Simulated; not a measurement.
**Bands by layer and vacuum level of the (110) face of fcc Ag (8-atom slab)**

How far below the vacuum do the levels of the (110) face of fcc Ag (8-atom slab) lie, and where along the normal do they sit? Spin–orbit coupling is left out of the bands unless a step names it.

From the literature, measured:
- Band energy, Shockley-type surface state, relative to Fermi level: -0.055 eV (high-resolution photoemission; clean Ag(110) crystal, earlier characterisation; 300 K; surface state, not a bulk band; from the group's earlier home-laboratory measurement, cited to a reference). Quoted in “Natural linewidth analysis of d-band photoemission from Ag(110)”, 2000, arxiv:cond-mat/0010057.

Main program and level: unnamed code; DFT, PBEsol, plane-wave PAW, default files, scalar-relativistic.

## 1. Set-up

The cell holds 8 atoms: 8 Ag. Its edges and angles: a = 4.085 Å, b = 2.889 Å, c = 23.111 Å, α = 90.0°, β = 90.0°, γ = 90.0°. It derives from Ag. How the cell was made: stoichiometric; both faces alike. Regions: L1, 1 atom (1 Ag); L2, 1 atom (1 Ag); L3, 1 atom (1 Ag); mid, 2 atoms (2 Ag); rest, 3 atoms (3 Ag). Vacuum lies along c.

## 2. Relaxation

The cut or typed positions aren't at rest, and spectra shift with geometry, so the relaxation comes first. 2 atoms are held to stand for the bulk.

File input.yaml:

```yaml
crystal:
  lattice:
    - [4.0855, 0.0, 0.0]
    - [0.0, 2.8888847545, 0.0]
    - [0.0, 0.0, 23.1110966409]
  atoms:
    - { symbol: Ag, position: [1.0, 0.0, 0.718749824] }
    - { symbol: Ag, position: [0.5, 0.5, 0.656249874] }
    - { symbol: Ag, position: [1.0, 0.0, 0.593749925] }
    - { symbol: Ag, position: [0.5, 0.5, 0.531249975] }
    - { symbol: Ag, position: [1.0, 0.0, 0.468750025] }
    - { symbol: Ag, position: [0.5, 0.5, 0.406250075] }
    - { symbol: Ag, position: [1.0, 0.0, 0.343750126] }
    - { symbol: Ag, position: [0.5, 0.5, 0.281250176] }
kpoints:
  mp_grid: { grid: [8, 10, 1] }
scf:
  occupations: { method: fermi_dirac, width: 0.05 }
  n_extra_bands: 8
hamiltonian:
  xc: pbesol
  pseudopotentials: { kind: paw }
output:
  forces: true
  write_potential: true
  volumetric_format: []
relax:
  f_tol: 0.03
  max_steps: 45
  constraints: [{ sites: [3, 4] }]
```

On the command line:

```sh
$ dft run input.yaml --threads 8 --pin off --max-ram 23552MiB --backend cpu --events-out ev --progress --plain --runs-dir out
```

Numbers of over 12 decimals in the logs are rounded to 6 here.

What it wrote:

```text
scf.n_extra_bands = 8 over 76 filled bands (N_el = 152.0): the run solves 84 bands
Engine: dft, aarch64-unknown-linux-gnu
Pseudopotentials: kind: paw
Pseudopotential: Ag, paw, valence charge 19, recommended cutoff 420 eV (normal), Ag.paw
Functional definition: PBEsol
  exchange = pbesol_x
  correlation = pbesol_c
Crystal: 8 atoms, lattice volume = 272.770 Å³
Basis set: ecut = 420 eV, 5337 PW (Γ), exchange–correlation on 60×40×320 points (8 copies of the dense FFT grid, shifted against one another)
Bands: 84, of which v1, the nominal top of the filled ones, is band 76 counted from 1 (75 counted from 0)
Symmetry: 8 space group operations
Space group: Pmmn (ITA 59), of the structure as read, at distance tolerance 6.5e-5 Å
k-points: 30 of 80
Non-local potential: Ag, projectors of the file, l = 0: 3, l = 1: 2, l = 2: 2, l = 3: 1
PAW form: soft (Blöchl's): semilocal exchange-correlation on the pseudo side does not see the compensation charge
PAW frozen core: Ag, regenerated for the run's functional, and the local potential with it (the file was generated under x = pbe(κ = 0.804, μ = 0.219515), c = pbe(β = 0.066725))
PAW one-centre angular grid: Ag, 590 points (default); XC on 64 Gauss nodes
Initial density: superposition of atomic densities (neutral atoms: chi_scale 0, normalization atom), corrected by the library's trained network
Initial wavefunctions: pseudopotential atomic-orbital guess
Functional: x = pbesol(κ = 0.804, μ = 0.123457), c = pbesol(β = 0.046)
SCF iter   1: F=—  HF=-60176.148605 eV  |F-HF|=—  |Δ(HF+E_count)|=         —  Δρ=6.55e-3  dr2=1.15e-1  ethr=1.77e-3  ⟨swp⟩=6.1  Hψ=9479  notcnv=0  defer=2
preconditioner: auto → LDOS  [metal: Δε(μ)=0.037 eV  Ē_g=7.259 eV  σ=0.050 eV  W_gap=0.18  n_scr=66 (ndim 8)  ℏωp=21.1 eV  f_vac=0.458  D(μ)=3.04/eV (n_scr^D=10)  β→1.0]
SCF iter   2: F=—  HF=-60176.185144 eV  |F-HF|=—  |Δ(HF+E_count)|=   3.65e-2  Δρ=9.87e-3  dr2=2.10e-1  ethr=7.54e-5  ⟨swp⟩=2.6  Hψ=5834  notcnv=0  defer=53
SCF iter   3: F=—  HF=-60176.122865 eV  |F-HF|=—  |Δ(HF+E_count)|=   6.23e-2  Δρ=6.05e-4  dr2=7.13e-4  ethr=7.54e-5  ⟨swp⟩=2.0  Hψ=4817  notcnv=0  defer=53
SCF iter   4: F=—  HF=-60176.122632 eV  |F-HF|=—  |Δ(HF+E_count)|=   2.33e-4  Δρ=1.22e-4  dr2=4.17e-5  ethr=4.69e-7  ⟨swp⟩=2.8  Hψ=5604  notcnv=0  defer=53
iter 5 did not close the SCF: its close was put off for the readings that it lacked (scf_convergence_deferred on its scf_iter line)
SCF iter   5: F=-60176.122620 eV  HF=-60176.122623 eV  |F-HF|=3.43e-6  |Δ(HF+E_count)|=   8.71e-6  Δρ=4.21e-5  dr2=4.66e-6  ethr=2.74e-8  ⟨swp⟩=2.4  Hψ=4564  notcnv=0  defer=53
SCF iter   6: F=-60176.122623 eV  HF=-60176.122623 eV  |F-HF|=9.34e-8  |Δ(HF+E_count)|=   5.28e-7  Δρ=9.98e-6  dr2=2.21e-7  ethr=3.07e-9  ⟨swp⟩=8.5  Hψ=20692  notcnv=0
SCF 1 converged in 6 iterations: F = -60176.122623 eV  dr2 = 2.21e-7
  greatest PAW one-centre occupation: 1.001 electrons in one spin orbital (limit 2), on the Ag atom at site 4 (counted from 0), in its partial waves of l = 0
relax step   1: F+E_penalty+E_count = -60176.12262252 eV  Δ(F+E_penalty+E_count) = +0.000e0 eV  max|allowed force component| = 4.607e-1 eV/Å  Δτ_max = 0.0000 Å  (6 SCF iters, dr2 threshold 2.25e-5 eV, accepted)
Initial density: handed on by an earlier stage of this run
Initial wavefunctions: those handed on with the density
iter 1 solved again at ethr=5.34e-5 eV; its pass at ethr=3.10e-3 eV (dr2=8.12e-2 eV) is discarded
SCF iter   1: F=—  HF=-60176.230747 eV  |F-HF|=—  |Δ(HF+E_count)|=         —  Δρ=5.46e-3  dr2=8.53e-2  ethr=5.34e-5  ⟨swp⟩=2.0  Hψ=10364  notcnv=0  defer=47
preconditioner: auto → LDOS  [metal: Δε(μ)=0.013 eV  Ē_g=7.452 eV  σ=0.050 eV  W_gap=0.07  n_scr=66 (ndim 8)  ℏωp=21.1 eV  f_vac=0.471  D(μ)=3.34/eV (n_scr^D=10)  β→1.0]
SCF iter   2: F=—  HF=-60176.234346 eV  |F-HF|=—  |Δ(HF+E_count)|=   3.60e-3  Δρ=6.13e-3  dr2=1.31e-1  ethr=5.34e-5  ⟨swp⟩=2.2  Hψ=4803  notcnv=0  defer=47
SCF iter   3: F=—  HF=-60176.203971 eV  |F-HF|=—  |Δ(HF+E_count)|=   3.04e-2  Δρ=8.51e-4  dr2=5.78e-3  ethr=5.34e-5  ⟨swp⟩=2.0  Hψ=4812  notcnv=0  defer=49
SCF iter   4: F=—  HF=-60176.203739 eV  |F-HF|=—  |Δ(HF+E_count)|=   2.32e-4  Δρ=5.57e-4  dr2=9.20e-4  ethr=3.81e-6  ⟨swp⟩=2.0  Hψ=4096  notcnv=0  defer=54
SCF iter   5: F=—  HF=-60176.203547 eV  |F-HF|=—  |Δ(HF+E_count)|=   1.92e-4  Δρ=7.94e-5  dr2=5.63e-5  ethr=6.05e-7  ⟨swp⟩=2.0  Hψ=4347  notcnv=0  defer=54
SCF iter   6: F=-60176.203544 eV  HF=-60176.203546 eV  |F-HF|=1.83e-6  |Δ(HF+E_count)|=   1.28e-6  Δρ=2.77e-5  dr2=2.99e-6  ethr=8.73e-9  ⟨swp⟩=11.8  Hψ=23851  notcnv=0
SCF 2 converged in 6 iterations: F = -60176.203544 eV  dr2 = 2.99e-6
relax step   2: F+E_penalty+E_count = -60176.20354376 eV  Δ(F+E_penalty+E_count) = -8.092e-2 eV  max|allowed force component| = 7.012e-2 eV/Å  Δτ_max = 0.1936 Å  (6 SCF iters, dr2 threshold 1.33e-5 eV, accepted)
SCF iter   1: F=—  HF=-60176.204878 eV  |F-HF|=—  |Δ(HF+E_count)|=         —  Δρ=4.64e-4  dr2=6.32e-4  ethr=4.39e-6  ⟨swp⟩=3.0  Hψ=5880  notcnv=0  defer=54
preconditioner: auto → LDOS  [metal: Δε(μ)=0.029 eV  Ē_g=7.448 eV  σ=0.050 eV  W_gap=0.14  n_scr=66 (ndim 8)  ℏωp=21.1 eV  f_vac=0.471  D(μ)=3.33/eV (n_scr^D=10)  β→1.0]
SCF iter   2: F=—  HF=-60176.204904 eV  |F-HF|=—  |Δ(HF+E_count)|=   2.61e-5  Δρ=4.35e-4  dr2=7.49e-4  ethr=4.16e-7  ⟨swp⟩=2.2  Hψ=5198  notcnv=0  defer=54
SCF iter   3: F=—  HF=-60176.204754 eV  |F-HF|=—  |Δ(HF+E_count)|=   1.50e-4  Δρ=1.36e-4  dr2=5.46e-5  ethr=4.16e-7  ⟨swp⟩=2.0  Hψ=4580  notcnv=0  defer=54
SCF iter   4: F=—  HF=-60176.204786 eV  |F-HF|=—  |Δ(HF+E_count)|=   3.22e-5  Δρ=7.49e-5  dr2=1.17e-5  ethr=3.59e-8  ⟨swp⟩=2.6  Hψ=4651  notcnv=0  defer=54
SCF iter   5: F=—  HF=-60176.204783 eV  |F-HF|=—  |Δ(HF+E_count)|=   3.15e-6  Δρ=1.09e-5  dr2=3.72e-7  ethr=7.70e-9  ⟨swp⟩=2.1  Hψ=4351  notcnv=0  defer=54
SCF iter   6: F=-60176.204783 eV  HF=-60176.204783 eV  |F-HF|=8.31e-8  |Δ(HF+E_count)|=   1.10e-7  Δρ=5.07e-6  dr2=9.27e-8  ethr=6.58e-11  ⟨swp⟩=9.9  Hψ=18160  notcnv=0
SCF 3 converged in 6 iterations: F = -60176.204783 eV  dr2 = 9.27e-8
relax step   3: F+E_penalty+E_count = -60176.20478282 eV  Δ(F+E_penalty+E_count) = -1.239e-3 eV  max|allowed force component| = 1.292e-2 eV/Å  Δτ_max = 0.0164 Å  (6 SCF iters, accepted)
NSCF: frozen V_eff on 30 k-points
the band table was solved once a step of the walk had ended and its energy, with any forces and stress, was formed, with the checks that follow a solve (11480 applications of the Hamiltonian). They found nothing against the state; the energy, forces and stress were not computed again (output.eigenvalues in the input reference)
WARN: The output density's exchange-correlation potential varies sharply where the density is thin. Do not read a vacuum level from v_tot or v_xc, or from such a field of the output density. On a cell that repeats whose density bears no net charge and no dipole along the vacuum's axis use v_es (v_loc + v_h of the components); under efield.dipole_correction with no amplitude use v_es + v_field, which holds any externa [...]
SCF converged after 6 iterations
Free energy (F): -60176.204783 eV
Harris-Foulkes:  -60176.204783 eV  (|F-HF|=8.31e-8)
Internal energy: -60176.178696 eV  (E = F + TS)
E sigma→0 (E₀):  -60176.191739 eV
Entropy (-TS):   -0.026087 eV (-3.261 meV/atom)
Fermi energy:    6.442473 eV
--- Per-component energies (eV) ---
  E_band       = -3510.146299
  E_kinetic    = 4218.901138
  E_local      = -197852.287072  (includes V_loc(G=0)·N_el)
  E_nonlocal   = 661.889108
  E_hartree    = 97312.938931
  E_xc         = -1466.971230
  E_vxc        = -1871.502823  (∫ρ·V_xc dr)
  E_paw        = -30678.383252  (= ΣΔE_a)
  E_vpaw       = -3293.111552  (= ΣTr[D̂ρ^β])
  E_aug_tail   = 0.002362  (compensation charges beyond the density's cutoff)
  E_ewald      = 67625.149408
  E_core_change = 2.581912  (= ΣΔE_core)
  E_smearing   = -0.026087  (= −TS)
  E_closure    = 0.000000  (closes the sum)
  Σ components = -60176.204783   (vs F -60176.204783, Δ=0.00e0)
--- Forces (eV/Å), atoms counted from 1 ---
  atom   1  Ag     0.00000000    -0.00000000    -0.00753970
  atom   2  Ag    -0.00000000     0.00000000     0.00170960
  atom   3  Ag    -0.00000000     0.00000000     0.01292334
  atom   4  Ag     0.00000000    -0.00000000    -0.06155529
  atom   5  Ag    -0.00000000     0.00000000     0.06155529
  atom   6  Ag     0.00000000     0.00000000    -0.01292334
  atom   7  Ag     0.00000000    -0.00000000    -0.00170960
  atom   8  Ag    -0.00000000     0.00000000     0.00753970
  max |Σ_I F_I| component: 1.30e-17 eV/Å
--- Band table (eV; the first three rows and the last of 30) ---
  k-point 0: bands = [... 72 lower, 3.5466, 3.7136, 3.8020, 4.6142, 6.1058, 7.9787, 8.4613, 9.7804, ... 4 higher]
  k-point 1: bands = [... 72 lower, 3.5635, 3.6512, 3.7853, 4.7143, 6.2875, 8.1777, 8.9613, 9.9707, ... 4 higher]
  k-point 2: bands = [... 72 lower, 3.5422, 3.7608, 3.7632, 5.0298, 6.8030, 8.7253, 10.2072, 10.4991, ... 4 higher]
  k-point 29: bands = [... 72 lower, 6.4848, 6.4848, 7.8405, 7.8405, 9.5616, 9.5616, 10.1311, 10.1311, ... 4 higher]
--- Relaxed structure (3 steps of the walk, 3 accepted, 0 SCFs on fresh bases) ---
  F+E_penalty+E_count = -60176.20478282 eV   max|allowed force component| = 1.292e-2 eV/Å
  atoms:
    - { symbol: Ag, position: [1.0, 0, 0.711083] }
    - { symbol: Ag, position: [0.5, 0.500000, 0.655541] }
    - { symbol: Ag, position: [1.0, 0, 0.591083] }
    - { symbol: Ag, position: [0.5, 0.500000, 0.531250] }
    - { symbol: Ag, position: [1.0, 0.0, 0.468750] }
    - { symbol: Ag, position: [0.5, 0.500000, 0.408917] }
    - { symbol: Ag, position: [1.0, 0, 0.344459] }
    - { symbol: Ag, position: [0.5, 0.500000, 0.288917] }
```

Run time: 15 s. Hardware: 8 threads of Arm Neoverse V1, shared host; peak memory 1.4 GiB; 1.9 min of CPU time.

Relaxation path:

```
step  energy less that of the first step (eV)  largest force component (eV/Å)
   1                                   0.0000                          0.4607
   2                                  -0.0809                          0.0701
   3                                  -0.0822                          0.0129
```

The run keeps the 8 symmetry operations that it works with, so distortions that break them were not tested.

The atoms that moved most (Å):

```
atom     dx     dy      dz  length
 Ag8  0.000  0.000   0.177   0.177
 Ag1  0.000  0.000  -0.177   0.177
 Ag6  0.000  0.000   0.062   0.062
 Ag3  0.000  0.000  -0.062   0.062
 Ag7  0.000  0.000   0.016   0.016
 Ag2  0.000  0.000  -0.016   0.016
```

This step gave:

- free energy: -60176.2048 eV
- energy at zero smearing: -60176.1917 eV
- smearing term TS: 0.02609 eV
- Fermi energy: 6.442 eV
- symmetry operations: 8
- work function, upper face: 4.312 eV
- work function, lower face: 4.312 eV

The relaxation ends 10 meV an atom lower, with a largest force component of 0.013 eV/Å on the free atoms.

## 3. Bands by layer

This is the main run. States are solved along the surface zone's path and weighed by where they lie along the normal, since photoemission sees the top layers.

File input.yaml:

```yaml
crystal:
  lattice:
    - [4.0855, 0.0, 0.0]
    - [0.0, 2.8888847545, 0.0]
    - [0.0, 0.0, 23.1110966409]
  atoms:
    - { symbol: Ag, position: [1.0, 0.0, 0.7110826302] }
    - { symbol: Ag, position: [0.5, 0.5, 0.6555413615] }
    - { symbol: Ag, position: [1.0, 0.0, 0.5910833363] }
    - { symbol: Ag, position: [0.5, 0.5, 0.531249975] }
    - { symbol: Ag, position: [1.0, 0.0, 0.468750025] }
    - { symbol: Ag, position: [0.5, 0.5, 0.4089166637] }
    - { symbol: Ag, position: [1.0, 0.0, 0.3444586385] }
    - { symbol: Ag, position: [0.5, 0.5, 0.2889173698] }
kpoints:
  mp_grid: { grid: [10, 14, 1] }
scf:
  occupations: { method: fermi_dirac, width: 0.05 }
  n_extra_bands: 10
hamiltonian:
  xc: pbesol
  pseudopotentials: { kind: paw }
output:
  forces: true
  write_potential: true
  volumetric_format: []
  dos:
    projected: true
    de: 0.05
    e_range: [-30, 12]
    method: { smearing: { sigma: 0.15, scheme: gaussian } }
  eigenstates:
    kpoints:
      - [0.5, 0.0, 0.0]
      - [0.45, 0.0, 0.0]
      - [0.4, 0.0, 0.0]
      - [0.35, 0.0, 0.0]
      - [0.3, 0.0, 0.0]
      - [0.25, 0.0, 0.0]
      # [... 40 more points ...]
      - [0.5, 0.07142857, 0.0]
      - [0.5, 0.03571429, 0.0]
    e_range: [-8.0, 4.0]
    unfold:
      supercell_matrix: [[1, 0, 0], [0, 1, 0], [0, 0, 1]]
      layers:
        axis: 3
        edges: [0.11584, 0.376687, 0.412229, 0.587771, 0.623312, 0.884159]
```

What it wrote:

```text
[...]
Crystal: 8 atoms, lattice volume = 272.770 Å³
Basis set: ecut = 420 eV, 5337 PW (Γ), exchange–correlation on 60×40×320 points (8 copies of the dense FFT grid, shifted against one another)
Bands: 86, of which v1, the nominal top of the filled ones, is band 76 counted from 1 (75 counted from 0)
Symmetry: 8 space group operations
[...]
k-points: 48 of 140
[...]
SCF iter   1: F=—  HF=-60176.239032 eV  |F-HF|=—  |Δ(HF+E_count)|=         —  Δρ=6.70e-3  dr2=1.14e-1  ethr=1.77e-3  ⟨swp⟩=6.4  Hψ=15671  notcnv=0  defer=32
[...]
SCF iter   7: F=-60176.213573 eV  HF=-60176.213573 eV  |F-HF|=2.30e-8  |Δ(HF+E_count)|=   5.27e-9  Δρ=3.54e-6  dr2=4.42e-8  ethr=6.58e-11  ⟨swp⟩=17.1  Hψ=33131  notcnv=0
SCF 1 converged in 7 iterations: F = -60176.213573 eV  dr2 = 4.42e-8
[...]
NSCF: frozen V_eff on 48 k-points
[...]
SCF converged after 7 iterations
Free energy (F): -60176.213573 eV
[...]
Internal energy: -60176.190543 eV  (E = F + TS)
E sigma→0 (E₀):  -60176.202058 eV
Entropy (-TS):   -0.023030 eV (-2.879 meV/atom)
Fermi energy:    6.451324 eV
[...]
--- Forces (eV/Å), atoms counted from 1 ---
  atom   1  Ag    -0.00000000     0.00000000     0.00705371
  atom   2  Ag    -0.00000000    -0.00000000     0.01636816
  atom   3  Ag    -0.00000000    -0.00000000     0.02452894
  atom   4  Ag     0.00000000     0.00000000    -0.02581312
  atom   5  Ag    -0.00000000    -0.00000000     0.02581312
  atom   6  Ag     0.00000000     0.00000000    -0.02452894
  atom   7  Ag     0.00000000     0.00000000    -0.01636816
  atom   8  Ag     0.00000000    -0.00000000    -0.00705371
  max |Σ_I F_I| component: 5.20e-18 eV/Å
--- Band table (eV; the first three rows and the last of 48) ---
  k-point 0: bands = [... 72 lower, 3.5266, 3.7108, 3.7824, 4.6075, 6.1007, 7.9757, 8.4385, 9.7837, ... 6 higher]
  k-point 1: bands = [... 72 lower, 3.5475, 3.6715, 3.7561, 4.6586, 6.1942, 8.0785, 8.7008, 9.8819, ... 6 higher]
  k-point 2: bands = [... 72 lower, 3.4644, 3.6780, 3.7731, 4.8143, 6.4663, 8.3733, 9.4029, 10.1652, ... 6 higher]
  k-point 47: bands = [... 72 lower, 6.4639, 6.4639, 7.8345, 7.8345, 9.5518, 9.5518, 10.1000, 10.1000, ... 6 higher]
```

The job ended after 19 s (8 threads; peak memory 1.7 GiB).

In the SCF lines HF is the Harris–Foulkes energy and dr2 the Hartree energy of the density residual, in eV; the loop may stop once dr2 is under the threshold and the program's other checks hold. Hψ counts applications of the Hamiltonian.

This step gave:

| Quantity | Value |
| --- | --- |
| free energy | -60176.2136 eV |
| energy at zero smearing | -60176.2021 eV |
| smearing term TS | 0.02303 eV |
| Fermi energy | 6.451 eV |
| zero of energy | Fermi level |
| share of occupied states in no projected shell | 0.0109 of the occupied states in the window |
| DOS at the Fermi level | 2.662 states/eV/cell |
| work function, upper face | 4.313 eV |
| work function, lower face | 4.313 eV |

A(k,E), total over k along the path and E. Zero: Fermi level.

Ten even steps from '_' (0.2 eV⁻¹) to '@' (14.6 eV⁻¹), each cell a mean:
```
____..____________________........__..________________..____
..______....________________....__..____....__..__..____....
____________________________......____......________..______
____________________________..........______..__..____..____
__......____________________..::::..__......__..__..__....__
..__________________________..::::......__....__......__....
____________________________..________________..........____
__....____________________..__________________............__
........________..________..____________________..........::
......__........______..........__________________....::::..
==--::::::::--::::::--============----------::......::----==
@@@@##**************##%%@@@@@@@@@@%%##########**======++%%@@
**##%%%%########%%%%@@@@%%%%%%%%%%##****++++++####****####**
****##%%%%%%%%%%%%##%%##**++====++****++++++++**%%%%%%%%##**
%%%%%%@@@@@@%%%%####**++--------==++**##******##%%@@@@####%%
%%%%####%%%%%%%%##**++++++++========++##@@@@@@@@@@@@@@@@@@@@
============++********++++++**++++++++****####%%%%####**====
================++**##******++++++++****++++======++++++++==
==========------------++++++++++++**++------::::::::::--====
..::::::....................::::..............__________....
______..........__..________________________________________
____________________________________________________________
```
Columns: k along the path (Å⁻¹) from 0 to 3.71; rows upwards: E (eV) from -7.7 to 2.13.

A(k,E), top over k along the path and E. Zero: Fermi level.

Ten even steps from '0' (0.08 eV⁻¹) to '9' (3.92 eV⁻¹), each cell a mean:
```
011110000000011110100000000210
210111100000001101001101010012
000000000000001111011110001000
000000000000001111100010100100
011100000000001221000001010110
110011000000001111100001101011
000000000000001000000000111100
011000000000010000000000111110
111110011000010000000000111111
111111110001110000000000011221
443233332233434433333321112334
988766667778899998776776444589
668877778888888888765457867766
667888887776544445666666899776
788889887764433345576667898877
766666778766654444568999999887
444434445666555555666666666544
444443334445555555544333333444
333333322223334433322111111233
111111111100011110000000000001
000000100000000000000000000000
000000000000000000000000000000
```
Columns: k along the path (Å⁻¹) from 0 to 3.71; rows upwards: E (eV) from -7.7 to 2.13.

A(k,E), middle over k along the path and E. Zero: Fermi level.

Ten even steps from '0' (0.07 eV⁻¹) to '9' (5.30 eV⁻¹), each cell a mean:
```
000000100000010010100000000000
000001000000001101000001000000
000000000000001110000000001000
000000000000001100100000100000
000000000000001111111100010000
100000000000001222211110011001
000000000000001110000011101100
011000000000001000000001111110
111000000000010000000000111112
111000100000111100000000011111
332222222233444443333321112233
886555555557888887667775434578
678766567889877776554456655676
666777888787544456644445667866
778888766664332345775556898777
988899887544444444579999999999
444335677655556644457889888644
443344445787665555676555566655
555554444447766678754333323455
233221211121123321111111000122
001111001100000000000000000000
000011111000000000000000000000
```
Columns: k along the path (Å⁻¹) from 0 to 3.71; rows upwards: E (eV) from -7.7 to 2.13.

[end of part 1 of 3]

[Logs are printed without paths, hosts, clocks, repeated set-up lines and the standing remarks that a program may print on its own settings, such as how far it seeks lower states.]

[Hosts, paths, dates, database ids (printed as entryN), source tags and the programs' standing remarks are cut or masked in the printed files.]

[Maps of the electrostatic potential energy from the program leave out the sawtooth potential of an applied field or a dipole correction, so their vacuum need not be flat; work functions include it.]
